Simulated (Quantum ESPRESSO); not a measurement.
## NaF (Fm-3m): phonons against volume

Aim: how the vibrations of NaF shift with volume, and the expansion that follows.

Experimental results on record:
- volume expansion coefficient 95.1 1e-6/K and heat capacity C_P per formula unit 46.9 J/mol/K near room temperature (given in “High-Throughput Prediction of Finite-Temperature Properties using the Quasi-Harmonic Approximation”, 2016, arXiv:1603.06924)
- volume expansion coefficient 102.6 1e-6/K near room temperature (given in “Descriptors for thermal expansion in solids”, 2017, arXiv:1701.03966)

Program: Quantum ESPRESSO 7.5. Level of theory: DFT PBE+D3(BJ), scalar-relativistic, plane waves, GBRV ultrasoft pseudopotentials. Results are calculated unless marked as measured.

### Step 1. The structure

It takes space group Fm-3m (No. 225, cubic). The conventional cell has a = 4.640 Å, b = 4.640 Å, c = 4.640 Å, α = 90.00°, β = 90.00°, γ = 90.00°. Nearest to Na lie 6 F at 2.32 Å. Nearest to F lie 6 Na at 2.32 Å. Farther neighbours and most contacts between anions are not listed.

### Step 2. A first coarse run

Before spending time, one coarse run tells the gap and the pressure of the starting cell.

probe.in

```
&CONTROL
  calculation = 'scf'
  prefix      = 'x'
  outdir      = './tmp'
  pseudo_dir  = './pseudo'
  tprnfor     = .true.
  tstress     = .true.
  verbosity   = 'high'
/
&SYSTEM
  ibrav           = 0
  nat             = 2
  ntyp            = 2
  ecutwfc         = 45.0
  ecutrho         = 270.0
  occupations     = 'smearing'
  smearing        = 'gaussian'
  degauss         = 0.01
  vdw_corr        = 'grimme-d3'
  dftd3_version   = 4
  dftd3_threebody = .false.
/
&ELECTRONS
  conv_thr         = 1.0d-07
  mixing_beta      = 0.7
  electron_maxstep = 100
/
ATOMIC_SPECIES
 Na     22.9898  Na.upf
 F      18.9984  F.upf
CELL_PARAMETERS angstrom
     0.000000000    2.320000000    2.320000000
     2.320000000    0.000000000    2.320000000
     2.320000000    2.320000000    0.000000000
ATOMIC_POSITIONS crystal
 Na     0.000000000   0.000000000   0.000000000
 F      0.500000000   0.500000000   0.500000000
K_POINTS automatic
 6 6 6 0 0 0
```

The run is started by

```
$ OMP_NUM_THREADS=1 mpirun -n 8 pw.x -nk 8 -in probe.in > probe.out
```

The log of the run:

```text
Program PWSCF v.7.5

     This program is part of the open-source Quantum ESPRESSO suite
     for quantum simulation of materials; please cite
         "P. Giannozzi et al., J. Phys.:Condens. Matter 21 395502 (2009);
         "P. Giannozzi et al., J. Phys.:Condens. Matter 29 465901 (2017);
         "P. Giannozzi et al., J. Chem. Phys. 152 154105 (2020);
     in publications or presentations arising from this work. More details at

     Message from routine setup:
     using ibrav=0 with symmetry is DISCOURAGED, use correct ibrav instead

     G-vector sticks info
     --------------------
     sticks:   dense  smooth     PW     G-vecs:    dense   smooth      PW
     Sum         721     475    151                12627     6855    1243

     Using Slab Decomposition

     bravais-lattice index     =            0
     lattice parameter (alat)  =       6.2001  a.u.
     unit-cell volume          =     168.5352 (a.u.)^3
     number of atoms/cell      =            2
     number of atomic types    =            2
     number of electrons       =        16.00
     number of Kohn-Sham states=           12
     kinetic-energy cutoff     =      45.0000  Ry
     charge density cutoff     =     270.0000  Ry
     scf convergence threshold =      1.0E-07
     mixing beta               =       0.7000
     number of iterations used =            8  plain     mixing
     Exchange-correlation=  SLA  PW   PBX  PBC
                           (   1   4   3   4   0   0   0)

     celldm(1)=   6.200145  celldm(2)=   0.000000  celldm(3)=   0.000000
     celldm(4)=   0.000000  celldm(5)=   0.000000  celldm(6)=   0.000000

     crystal axes: (cart. coord. in units of alat)
               a(1) = (   0.000000   0.707107   0.707107 )
               a(2) = (   0.707107   0.000000   0.707107 )
               a(3) = (   0.707107   0.707107   0.000000 )

     reciprocal axes: (cart. coord. in units 2 pi/alat)
               b(1) = ( -0.707107  0.707107  0.707107 )
               b(2) = (  0.707107 -0.707107  0.707107 )
               b(3) = (  0.707107  0.707107 -0.707107 )

     PseudoPot. # 1 for Na read from file:
     ./pseudo/Na.upf
     Pseudo is Ultrasoft, Zval =  9.0
     Using radial grid of  819 points,  5 beta functions with:
                l(1) =   0
                l(2) =   0
                l(3) =   1
                l(4) =   1
                l(5) =   2
     Q(r) pseudized with  8 coefficients,  rinner =    1.250   1.250   1.250
                                                       1.250   1.250

     PseudoPot. # 2 for F  read from file:
     ./pseudo/F.upf
     Pseudo is Ultrasoft, Zval =  7.0
     Using radial grid of  799 points,  4 beta functions with:
                l(1) =   0
                l(2) =   0
                l(3) =   1
                l(4) =   1
     Q(r) pseudized with  8 coefficients,  rinner =    0.950   0.950   0.950

     atomic species   valence    mass     pseudopotential
     Na                9.00    22.98980     Na( 1.00)
     F                 7.00    18.99840     F ( 1.00)

     48 Sym. Ops., with inversion, found

                                    s                        frac. trans.

      isym =  1     identity

 cryst.   s( 1) = (     1          0          0      )
                  (     0          1          0      )
                  (     0          0          1      )

 cart.    s( 1) = (  1.0000000 -0.0000000  0.0000000 )
                  ( -0.0000000  1.0000000  0.0000000 )
                  ( -0.0000000  0.0000000  1.0000000 )

      isym =  2     180 deg rotation - cart. axis [0,0,1]

 cryst.   s( 2) = (     0          1         -1      )
                  (     1          0         -1      )
                  (     0          0         -1      )

 cart.    s( 2) = ( -1.0000000  0.0000000  0.0000000 )
                  (  0.0000000 -1.0000000  0.0000000 )
                  (  0.0000000 -0.0000000  1.0000000 )

      isym =  3     180 deg rotation - cart. axis [0,1,0]

 cryst.   s( 3) = (     0         -1          1      )
                  (     0         -1          0      )
                  (     1         -1          0      )

 cart.    s( 3) = ( -1.0000000 -0.0000000 -0.0000000 )
                  (  0.0000000  1.0000000 -0.0000000 )
                  (  0.0000000  0.0000000 -1.0000000 )

      isym =  4     180 deg rotation - cart. axis [1,0,0]

 cryst.   s( 4) = (    -1          0          0      )
                  (    -1          0          1      )
                  (    -1          1          0      )

 cart.    s( 4) = (  1.0000000  0.0000000 -0.0000000 )
                  ( -0.0000000 -1.0000000 -0.0000000 )
                  ( -0.0000000 -0.0000000 -1.0000000 )

      isym =  5     180 deg rotation - cart. axis [1,1,0]

 cryst.   s( 5) = (    -1          0          1      )
[...]
cart.    s( 5) = ( -0.0000000  1.0000000 -0.0000000 )
[...]
isym =  6     180 deg rotation - cart. axis [1,-1,0]

 cryst.   s( 6) = (     0         -1          0      )
[...]
cart.    s( 6) = (  0.0000000 -1.0000000 -0.0000000 )
[...]
isym =  7      90 deg rotation - cart. axis [0,0,-1]

 cryst.   s( 7) = (     0          1          0      )
[...]
cart.    s( 7) = (  0.0000000  1.0000000  0.0000000 )
[...]
isym =  8      90 deg rotation - cart. axis [0,0,1]

 cryst.   s( 8) = (     1          0         -1      )
[...]
cart.    s( 8) = ( -0.0000000 -1.0000000  0.0000000 )
[...]
isym =  9     180 deg rotation - cart. axis [1,0,1]

 cryst.   s( 9) = (    -1          1          0      )
[...]
cart.    s( 9) = (  0.0000000  0.0000000  1.0000000 )
[...]
isym = 10     180 deg rotation - cart. axis [-1,0,1]

 cryst.   s(10) = (     0          0         -1      )
[...]
cart.    s(10) = ( -0.0000000  0.0000000 -1.0000000 )
[...]
isym = 11      90 deg rotation - cart. axis [0,1,0]

 cryst.   s(11) = (     0          0          1      )
[...]
cart.    s(11) = ( -0.0000000 -0.0000000  1.0000000 )
[...]
isym = 12      90 deg rotation - cart. axis [0,-1,0]

 cryst.   s(12) = (     1         -1          0      )
[...]
cart.    s(12) = (  0.0000000 -0.0000000 -1.0000000 )
[...]
isym = 13     180 deg rotation - cart. axis [0,1,1]

 cryst.   s(13) = (     1          0          0      )
[...]
8.2504  17.0734  19.9420  19.9420

     occupation numbers
     1.0000   1.0000   1.0000   1.0000   1.0000   1.0000   1.0000   1.0000
     0.0000   0.0000   0.0000   0.0000

          k = 0.3536 0.1179-0.1179 (   857 PWs)   bands (ev):

   -46.3340 -18.8317 -18.2379 -18.2368 -17.6828  -0.2799   0.5022   0.5433
     9.8630  15.2926  19.6351  20.2854

     occupation numbers
     1.0000   1.0000   1.0000   1.0000   1.0000   1.0000   1.0000   1.0000
     0.0000   0.0000   0.0000   0.0000

          k =-0.2357-0.4714 0.4714 (   850 PWs)   bands (ev):

   -46.3297 -18.9363 -18.2519 -18.2376 -17.5368  -0.6195   0.3209   0.4729
    11.8461  13.6117  18.7031  20.6452

     occupation numbers
     1.0000   1.0000   1.0000   1.0000   1.0000   1.0000   1.0000   1.0000
     0.0000   0.0000   0.0000   0.0000

          k =-0.1179-0.3536 0.3536 (   858 PWs)   bands (ev):

   -46.3307 -18.9372 -18.2596 -18.2278 -17.5381  -0.5417   0.3095   0.5149
    11.1997  14.2135  18.5385  21.1402

     occupation numbers
     1.0000   1.0000   1.0000   1.0000   1.0000   1.0000   1.0000   1.0000
     0.0000   0.0000   0.0000   0.0000

          k = 0.0000-0.2357 0.2357 (   857 PWs)   bands (ev):

[...]
occupation numbers
[...]
k = 0.4714 0.0000-0.0000 (   866 PWs)   bands (ev):

[...]
occupation numbers
[...]
k =-0.1179-0.5893 0.5893 (   853 PWs)   bands (ev):

[...]
occupation numbers
[...]
k =-0.0000-0.4714 0.4714 (   866 PWs)   bands (ev):

[...]
occupation numbers
[...]
k =-0.7071 0.0000 0.0000 (   846 PWs)   bands (ev):

   -46.3267 -18.3530 -18.2677 -18.2677 -18.1548  -0.5062   0.3626   0.3626
    13.8966  14.0692  14.3388  20.4995

     occupation numbers
     1.0000   1.0000   1.0000   1.0000   1.0000   1.0000   1.0000   1.0000
     0.0000   0.0000   0.0000   0.0000

          k =-0.2357-0.4714 0.7071 (   857 PWs)   bands (ev):

   -46.3297 -18.8076 -18.2735 -18.2481 -17.6605  -0.3999   0.2433   0.4314
    11.5203  14.5177  17.7341  19.5007

     occupation numbers
     1.0000   1.0000   1.0000   1.0000   1.0000   1.0000   1.0000   1.0000
     0.0000   0.0000   0.0000   0.0000

          k =-0.1179-0.3536 0.5893 (   852 PWs)   bands (ev):

   -46.3276 -18.7878 -18.2896 -18.2661 -17.6467  -0.3623   0.0392   0.3543
    13.1518  13.6534  16.9050  18.7301

     occupation numbers
     1.0000   1.0000   1.0000   1.0000   1.0000   1.0000   1.0000   1.0000
     0.0000   0.0000   0.0000   0.0000

          k =-0.7071 0.2357 0.0000 (   858 PWs)   bands (ev):

   -46.3267 -18.5987 -18.3315 -18.2888 -17.7982  -0.3125   0.1196   0.2375
    13.9321  14.0164  15.3220  18.4409

     occupation numbers
     1.0000   1.0000   1.0000   1.0000   1.0000   1.0000   1.0000   1.0000
     0.0000   0.0000   0.0000   0.0000

     the Fermi energy is     5.7646 ev

!    total energy              =    -144.22729403 Ry
     estimated scf accuracy    <          1.4E-09 Ry
     smearing contrib. (-TS)   =      -0.00000000 Ry
     internal energy E=F+TS    =    -144.22729403 Ry

     The total energy is F=E-TS. E is the sum of the following terms:
     one-electron contribution =     -86.91662924 Ry
     hartree contribution      =      50.23147374 Ry
     xc contribution           =     -23.88181236 Ry
     ewald contribution        =     -83.63490864 Ry
     DFT-D3 Dispersion         =      -0.02541753 Ry

     convergence has been achieved in   7 iterations

     Forces acting on atoms (cartesian axes, Ry/au):

     atom    1 type  1   force =     0.00000000    0.00000000    0.00000000
     atom    2 type  2   force =     0.00000000    0.00000000    0.00000000
     The non-local contrib.  to forces
     atom    1 type  1   force =    -0.00000000   -0.00000000    0.00000000
     atom    2 type  2   force =     0.00000000   -0.00000000   -0.00000000
     The ionic contribution  to forces
     atom    1 type  1   force =    -0.00000000   -0.00000000   -0.00000000
     atom    2 type  2   force =    -0.00000000    0.00000000   -0.00000000
     The local contribution  to forces
     atom    1 type  1   force =    -0.00000000   -0.00000000   -0.00000000
     atom    2 type  2   force =     0.00000000    0.00000000    0.00000000
     The core correction contribution to forces
     atom    1 type  1   force =     0.00000000    0.00000000    0.00000000
     atom    2 type  2   force =     0.00000000    0.00000000    0.00000000
     The Hubbard contrib.    to forces
     atom    1 type  1   force =     0.00000000    0.00000000    0.00000000
     atom    2 type  2   force =     0.00000000    0.00000000    0.00000000
     The SCF correction term to forces
     atom    1 type  1   force =     0.00000000   -0.00000000    0.00000000
     atom    2 type  2   force =     0.00000000   -0.00000000   -0.00000000

     DFT-D3 dispersion contribution to forces:
     atom    1 type  1   force =     0.00000000    0.00000000    0.00000000
     atom    2 type  2   force =    -0.00000000   -0.00000000   -0.00000000

     Total force =     0.000000     Total SCF correction =     0.000000

     DFT-D3 dispersion Force =     0.000000

     Computing stress (Cartesian axis) and pressure

          total   stress  (Ry/bohr**3)                   (kbar)     P=        1.35
   0.00000917  -0.00000000  -0.00000000            1.35       -0.00       -0.00
  -0.00000000   0.00000917  -0.00000000           -0.00        1.35       -0.00
  -0.00000000  -0.00000000   0.00000917           -0.00       -0.00        1.35

     kinetic stress (kbar)  20419.97     -0.00     -0.00
                               -0.00  20419.97     -0.00
                               -0.00     -0.00  20419.97

     local   stress (kbar)  29957.58      0.00     -0.00
                                0.00  29957.58      0.00
                               -0.00      0.00  29957.58

     nonloc. stress (kbar) -33988.68      0.00      0.00
                                0.00 -33988.68      0.00
                                0.00      0.00 -33988.68

     hartree stress (kbar)  14614.76      0.00      0.00
                                0.00  14614.76      0.00
                                0.00      0.00  14614.76

     exc-cor stress (kbar)  -6645.98      0.00     -0.00
                                0.00  -6645.98     -0.00
                               -0.00     -0.00  -6645.98

     corecor stress (kbar)      0.00      0.00      0.00
                                0.00      0.00      0.00
                                0.00      0.00      0.00

     ewald   stress (kbar) -24333.44      0.00      0.00
                                0.00 -24333.44      0.00
                                0.00      0.00 -24333.44

     hubbard stress (kbar)      0.00      0.00      0.00
                                0.00      0.00      0.00
                                0.00      0.00      0.00

     DFT-D   stress (kbar)    -22.87     -0.00     -0.00
[...]
XDM     stress (kbar)      0.00      0.00      0.00
[...]
dft-nl  stress (kbar)      0.00      0.00      0.00
                                0.00      0.00      0.00
                                0.00      0.00      0.00

     TS-vdW  stress (kbar)      0.00      0.00      0.00
                                0.00      0.00      0.00
                                0.00      0.00      0.00

     MDB     stress (kbar)      0.00      0.00      0.00
                                0.00      0.00      0.00
                                0.00      0.00      0.00

     3D-RISM stress (kbar)      0.00      0.00      0.00
                                0.00      0.00      0.00
                                0.00      0.00      0.00

     Writing all to output data dir ./tmp/x.save/ :
     XML data file, charge density, pseudopotentials, collected wavefunctions

   JOB DONE.
```

It took 1.4 s on 8 MPI ranks of Arm Neoverse V1, shared host; 10 s of CPU time.

A gap read on the k-mesh alone can miss the band edges.

This step gave:

```yaml
volume_per_atom: 12.49 Å³
pressure: 0.135 GPa
gap_on_the_k_mesh: 6.274 eV
```

The start is under 0.14 GPa at this level and looks like an insulator or semiconductor on this mesh.

(Continued in part 2 of 9.)

[Logs are printed without paths, hosts, clocks, repeated set-up lines and the standing remarks that a program may print on its own settings, such as how far it seeks lower states.]

[Hosts, paths, dates, database ids (printed as entryN), source tags and the programs' standing remarks are cut or masked in the printed files.]

[A step with changed settings may run another functional than the one named; its input shows which.]

[Of the runs on displaced cells, only some may be shown.]
